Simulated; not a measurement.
# What other settings do to the phonons of SmCd (P4/mmm)

Which inputs matter for the phonons of SmCd (P4/mmm), and which break the run?

Program: an electronic-structure code. Level of theory: DFT PBEsol, scalar-relativistic, plane waves, PAW. Results are calculated unless marked as measured.

Report form: the programs' logs are mostly left out.

In doubt: a part-filled 4f shell, where there is one, can sit in one of many states, so energies may not be the lowest and differences between runs may mislead; derivatives with an open 4f shell can jump between states, which bears on forces and vibrations.

## Step 1: Starting point

It takes space group P4/mmm (No. 123, tetragonal). Conventional cell: a = 3.792 Å, b = 3.792 Å, c = 3.862 Å, α = 90.00°, β = 90.00°, γ = 90.00°. Sm has 8 Cd at 3.30 Å nearest. Cd has 8 Sm at 3.30 Å nearest. Farther neighbours are not listed.

## Step 2: Linear response at the zone centre

The cell comes from relaxations at this level that are not shown. The zone centre comes first: it holds the modes that light can see, as far as symmetry allows. No field response is asked, since the mesh shows no gap.

File input.yaml:

```yaml
crystal:
  lattice:
    - [3.7922672252, 0.0, 0.0]
    - [0.0, 3.7922672252, 0.0]
    - [0.0, 0.0, 7.7237984585]
  atoms:
    - { symbol: Sm, position: [0.5, 0.5, 0.25], spin: 6.3 }
    - { symbol: Sm, position: [0.5, 0.5, 0.75], spin: -6.3 }
    - { symbol: Cd, position: [0.0, 0.0, 0.0] }
    - { symbol: Cd, position: [0.0, 0.0, 0.5] }
kpoints:
  mp_grid: { grid: [12, 12, 6] }
hamiltonian:
  xc: pbesol
scf:
  occupations: { method: gaussian, width: 0.15 }
output:
  eigenvalues: true
  populations: true
magnetization:
  spin_polarized: true
phonons:
  method: dfpt
```

The run is started by

```bash
dft run input.yaml --threads 8 --pin off --max-ram 14336MiB --backend cpu --events-out ev --progress --plain --runs-dir out
```

Elapsed: 1.7 min, on 8 threads of AMD EPYC 9R45, shared host; peak memory 5.1 GiB.

This step gave:

- absolute magnetization: 11.98 μB
- site moments: 5.731, -5.731, 3.05e-16, -2.77e-16 μB
- volume per atom: 27.77 Å³
- gap on the k-mesh: 0 eV
- sum-rule residual before enforcement: 8.26e-5 eV/Å²
- highest optical mode at the zone centre (no LO-TO term): 110.1 cm⁻¹
- lowest optical zone-centre mode: 74.74 cm⁻¹

Patterns of degenerate modes are one choice out of their space. Modes at Γ, with each element's share of the kinetic energy:

```csv
mode,frequency (cm⁻¹),Sm %,Cd %
1,0.0,57,43
2,0.0,57,43
3,0.0,57,43
4,74.7,0,100
5,75.3,100,0
6,75.3,100,0
7,85.5,0,100
8,85.5,0,100
9,89.6,100,0
10,108.1,43,57
11,108.1,43,57
12,110.1,43,57
```

Displacements in mode 4 (74.7 cm⁻¹), the largest set to 1:
```
Sm1  0.00  0.00  0.00
Sm2  0.00  0.00  0.00
Cd3  0.00  0.00 -1.00
Cd4  0.00  0.00  1.00
```

Displacements in mode 12 (110.1 cm⁻¹), the largest set to 1:
```
Sm1  0.00  0.00 -0.75
Sm2  0.00  0.00 -0.75
Cd3  0.00  0.00  1.00
Cd4  0.00  0.00  1.00
```

Before it was imposed, the acoustic sum rule was missed by 8.3e-5 eV/Å². Small misses are needed for a sound result but don't prove that mesh and cutoff are converged. The lowest optical mode is real, 74.7 cm⁻¹.

## Step 3: Phonons on a q mesh

Stability and thermal properties need the whole zone. Linear response on a 2×2×2 q mesh gives force constants as far as a supercell of that size would.

Changes to input.yaml since step 2:

```diff
@@ -23 +23,9 @@
   method: dfpt
+  qmesh: [2, 2, 2]
+  temperatures: { t_max: 1000, t_step: 50 }
+  qpath:
+    path:
+      - [[0.0, 0.0, 0.0], [0.0, 0.5, 0.0], [0.5, 0.5, 0.0], [0.0, 0.0, 0.0], [0.0, 0.0, 1.0], [0.0, 0.5, 1.0], [0.5, 0.5, 1.0], [0.0, 0.0, 1.0]]
+      - [[0.0, 0.5, 0.0], [0.0, 0.5, 1.0]]
+      - [[0.5, 0.5, 0.0], [0.5, 0.5, 1.0]]
+    npoints: 10
```

Elapsed: 6.6 min, on 8 threads; peak memory 5.8 GiB; 48 min of CPU time.

This step gave:

```yaml
site_moments: 5.731, -5.731, 2.69e-16, -2.43e-16 μB
sum_rule_residual_before_enforcement: 1.28e-4 eV/Å²
lowest_frequency_on_the_path: 0 cm⁻¹
highest_frequency_on_the_path_or_at_a_solved_wavevector: 110.1 cm⁻¹
mean_frequency: 75.6 cm⁻¹
debye_temperature_second_moment: 148 K
logarithmic_mean_frequency: 70.5 cm⁻¹
lowest_mode_on_the_q_mesh_acoustic_modes_at_gamma_apart: 20.21 cm⁻¹
zero_point_energy_per_atom: 14.05 meV
heat_capacity_at_300_k: 24.64 J/(mol atoms K)
vibrational_entropy_at_300_k: 52.14 J/(mol atoms K)
```

Frequencies (cm⁻¹) solved at each irreducible wavevector; negative means imaginary. Frequencies by wavevector, by row:

```csv
q in reciprocal lattice units,star,mode 1,mode 2,mode 3,mode 4,mode 10,mode 11,mode 12
0 0 0,1,0,0,0,74.7,108.1,108.1,110.1
0 0 -0.5,1,44.2,44.2,44.2,44.2,101.6,103.2,103.2
0 -0.5 0,2,20.2,20.5,65.9,72.5,88.7,106.9,106.9
0 -0.5 -0.5,2,39.7,39.7,55.1,55.1,101.1,105.2,105.2
-0.5 -0.5 0,1,21.4,21.4,65.7,71.8,94.1,106.4,106.4
-0.5 -0.5 -0.5,1,49.4,49.4,49.4,49.4,101.8,101.8,101.8
```

Symmetry leaves 6 wavevectors to solve. The lowest mode among them, the acoustic zeros apart, lies at q = (0, -0.5, 0) and is real, 20.2 cm⁻¹.

## Step 4: Test: a key typed from memory

The change under test: a key typed from memory. Against the base run the input also has no q mesh and a cap on SCF iterations.

input.yaml, the sections that differ from step 3:

```yaml
scf:
  occupations: { method: gaussian, width: 0.15 }
  max_iter: 100
phonons:
  method: dfpt
  tr2_ph: [2, 2, 2]
# crystal, kpoints, hamiltonian, output, magnetization: as in step 3
```

It took 0.02 s on 8 threads; peak memory 0.031 GiB.

The input was rejected at the start.

The program's message: “Error: YAML parse error: error: line 25 column 3: unknown field `tr2_ph`, expected one of method, supercell, amplitude, qpath, qmesh, interpolated_qmesh, qpoints, eigenvectors, temperatures, dr2_thres …”

A key was misspelt on purpose.

## Step 5: Test: Gaussian smearing 0.3 eV

The change under test: Gaussian smearing 0.3 eV. Smearing changes how the states near the Fermi level or the gap screen a displacement.

input.yaml, the sections that differ from step 4:

```yaml
scf:
  occupations: { method: gaussian, width: 0.3 }
phonons:
  method: dfpt
  qmesh: [2, 2, 2]
  temperatures: { t_max: 1000, t_step: 50 }
  qpath:
    path:
      - [[0.0, 0.0, 0.0], [0.0, 0.5, 0.0], [0.5, 0.5, 0.0], [0.0, 0.0, 0.0], [0.0, 0.0, 1.0], [0.0, 0.5, 1.0], [0.5, 0.5, 1.0], [0.0, 0.0, 1.0]]
      - [[0.0, 0.5, 0.0], [0.0, 0.5, 1.0]]
      - [[0.5, 0.5, 0.0], [0.5, 0.5, 1.0]]
    npoints: 10
# crystal, kpoints, hamiltonian, output, magnetization: as in step 4
```

Run time: 6.7 min. Hardware: 8 threads; peak memory 5.9 GiB; 49 min of CPU time.

Numbers from this step:

```
absolute magnetization                                  : 11.95 μB
site moments                                            : 5.724, -5.724, 5.33e-16, -5.07e-16 μB
sum-rule residual before enforcement                    : 8.57e-5 eV/Å²
highest frequency on the path or at a solved wavevector : 109.7 cm⁻¹
mean frequency                                          : 75 cm⁻¹
Debye temperature (second moment)                       : 147 K
logarithmic mean frequency                              : 69.8 cm⁻¹
highest optical mode at the zone centre (no LO-TO term) : 109.7 cm⁻¹
lowest optical zone-centre mode                         : 74.25 cm⁻¹
lowest mode on the q mesh (acoustic modes at Γ apart)   : 16.16 cm⁻¹
zero-point energy per atom                              : 13.94 meV
vibrational entropy at 300 K                            : 52.40 J/(mol atoms K)
```

Frequencies (cm⁻¹) solved at each irreducible wavevector; negative means imaginary. Frequencies by wavevector, by row:

```csv
q in reciprocal lattice units,star,mode 1,mode 2,mode 3,mode 4,mode 10,mode 11,mode 12
0 0 0,1,0,0,0,74.2,107.9,107.9,109.7
0 0 -0.5,1,44,44,44,44,101.5,102.9,102.9
0 -0.5 0,2,16.2,16.4,64.1,73,89,105.5,106.4
0 -0.5 -0.5,2,38.9,38.9,54.9,54.9,100.6,105.4,105.4
-0.5 -0.5 0,1,18.5,18.5,62.9,71.8,93,105.1,105.1
-0.5 -0.5 -0.5,1,48.4,48.4,48.4,48.4,100.9,100.9,100.9
```

Patterns of degenerate modes are one choice out of their space. The modes at Γ (shares of kinetic energy by element, %):

```csv
mode,frequency (cm⁻¹),Sm %,Cd %
1,0.0,57,43
2,0.0,57,43
3,0.0,57,43
4,74.2,0,100
5,74.8,100,0
6,74.8,100,0
7,85.4,0,100
8,85.4,0,100
9,89.6,100,0
10,107.9,43,57
11,107.9,43,57
12,109.7,43,57
```

With Gaussian smearing 0.3 eV the modes on the same q mesh, paired by rank, move by up to 4.1 cm⁻¹.

## Step 6: Results

| Item | Value |
| --- | --- |
| highest optical mode at the zone centre (no LO-TO term), base | 110 cm⁻¹ |
| lowest optical zone-centre mode, base | 74.7 cm⁻¹ |
| highest optical mode at the zone centre (no LO-TO term), Gaussian smearing 0.3 eV | 110 cm⁻¹ |
| lowest optical zone-centre mode, Gaussian smearing 0.3 eV | 74.2 cm⁻¹ |

What this shows: With a key typed from memory the run was refused at the start: a misspelt key. With Gaussian smearing 0.3 eV the modes on the same q mesh, paired by rank, move by up to 4.1 cm⁻¹. The q mesh stands for a supercell only 7.6 Å across, so branches between the solved wavevectors are rough. The magnetic order is imposed (antiferromagnetic, q = (0, 0, 0.5), in the reciprocal basis of the primitive cell) and the runs use its cell of 4 atoms, a multiple of the chemical cell, so that Γ here also holds zone-boundary modes of the chemical cell; it can lower the symmetry of the database entry. The magnetic state is the one that the run reached from its starting moments; a lower one was not ruled out. With no gap, or one that is small against the smearing, the frequencies hang on the k mesh and the smearing, most of all near Kohn anomalies. The 4f shell is treated without a U, so valence and screening may be off. Spin-orbit coupling is left out, which can matter for the heavy elements here. A phonon run warned that its eigensolver left some bands unconverged in a pass. These are harmonic frequencies at zero temperature: anharmonic shifts, linewidths and thermal expansion are left out.

[Logs are printed without paths, hosts, clocks, repeated set-up lines and the standing remarks that a program may print on its own settings, such as how far it seeks lower states.]

[Hosts, paths, dates, database ids (printed as entryN), source tags and the programs' standing remarks are cut or masked in the printed files.]
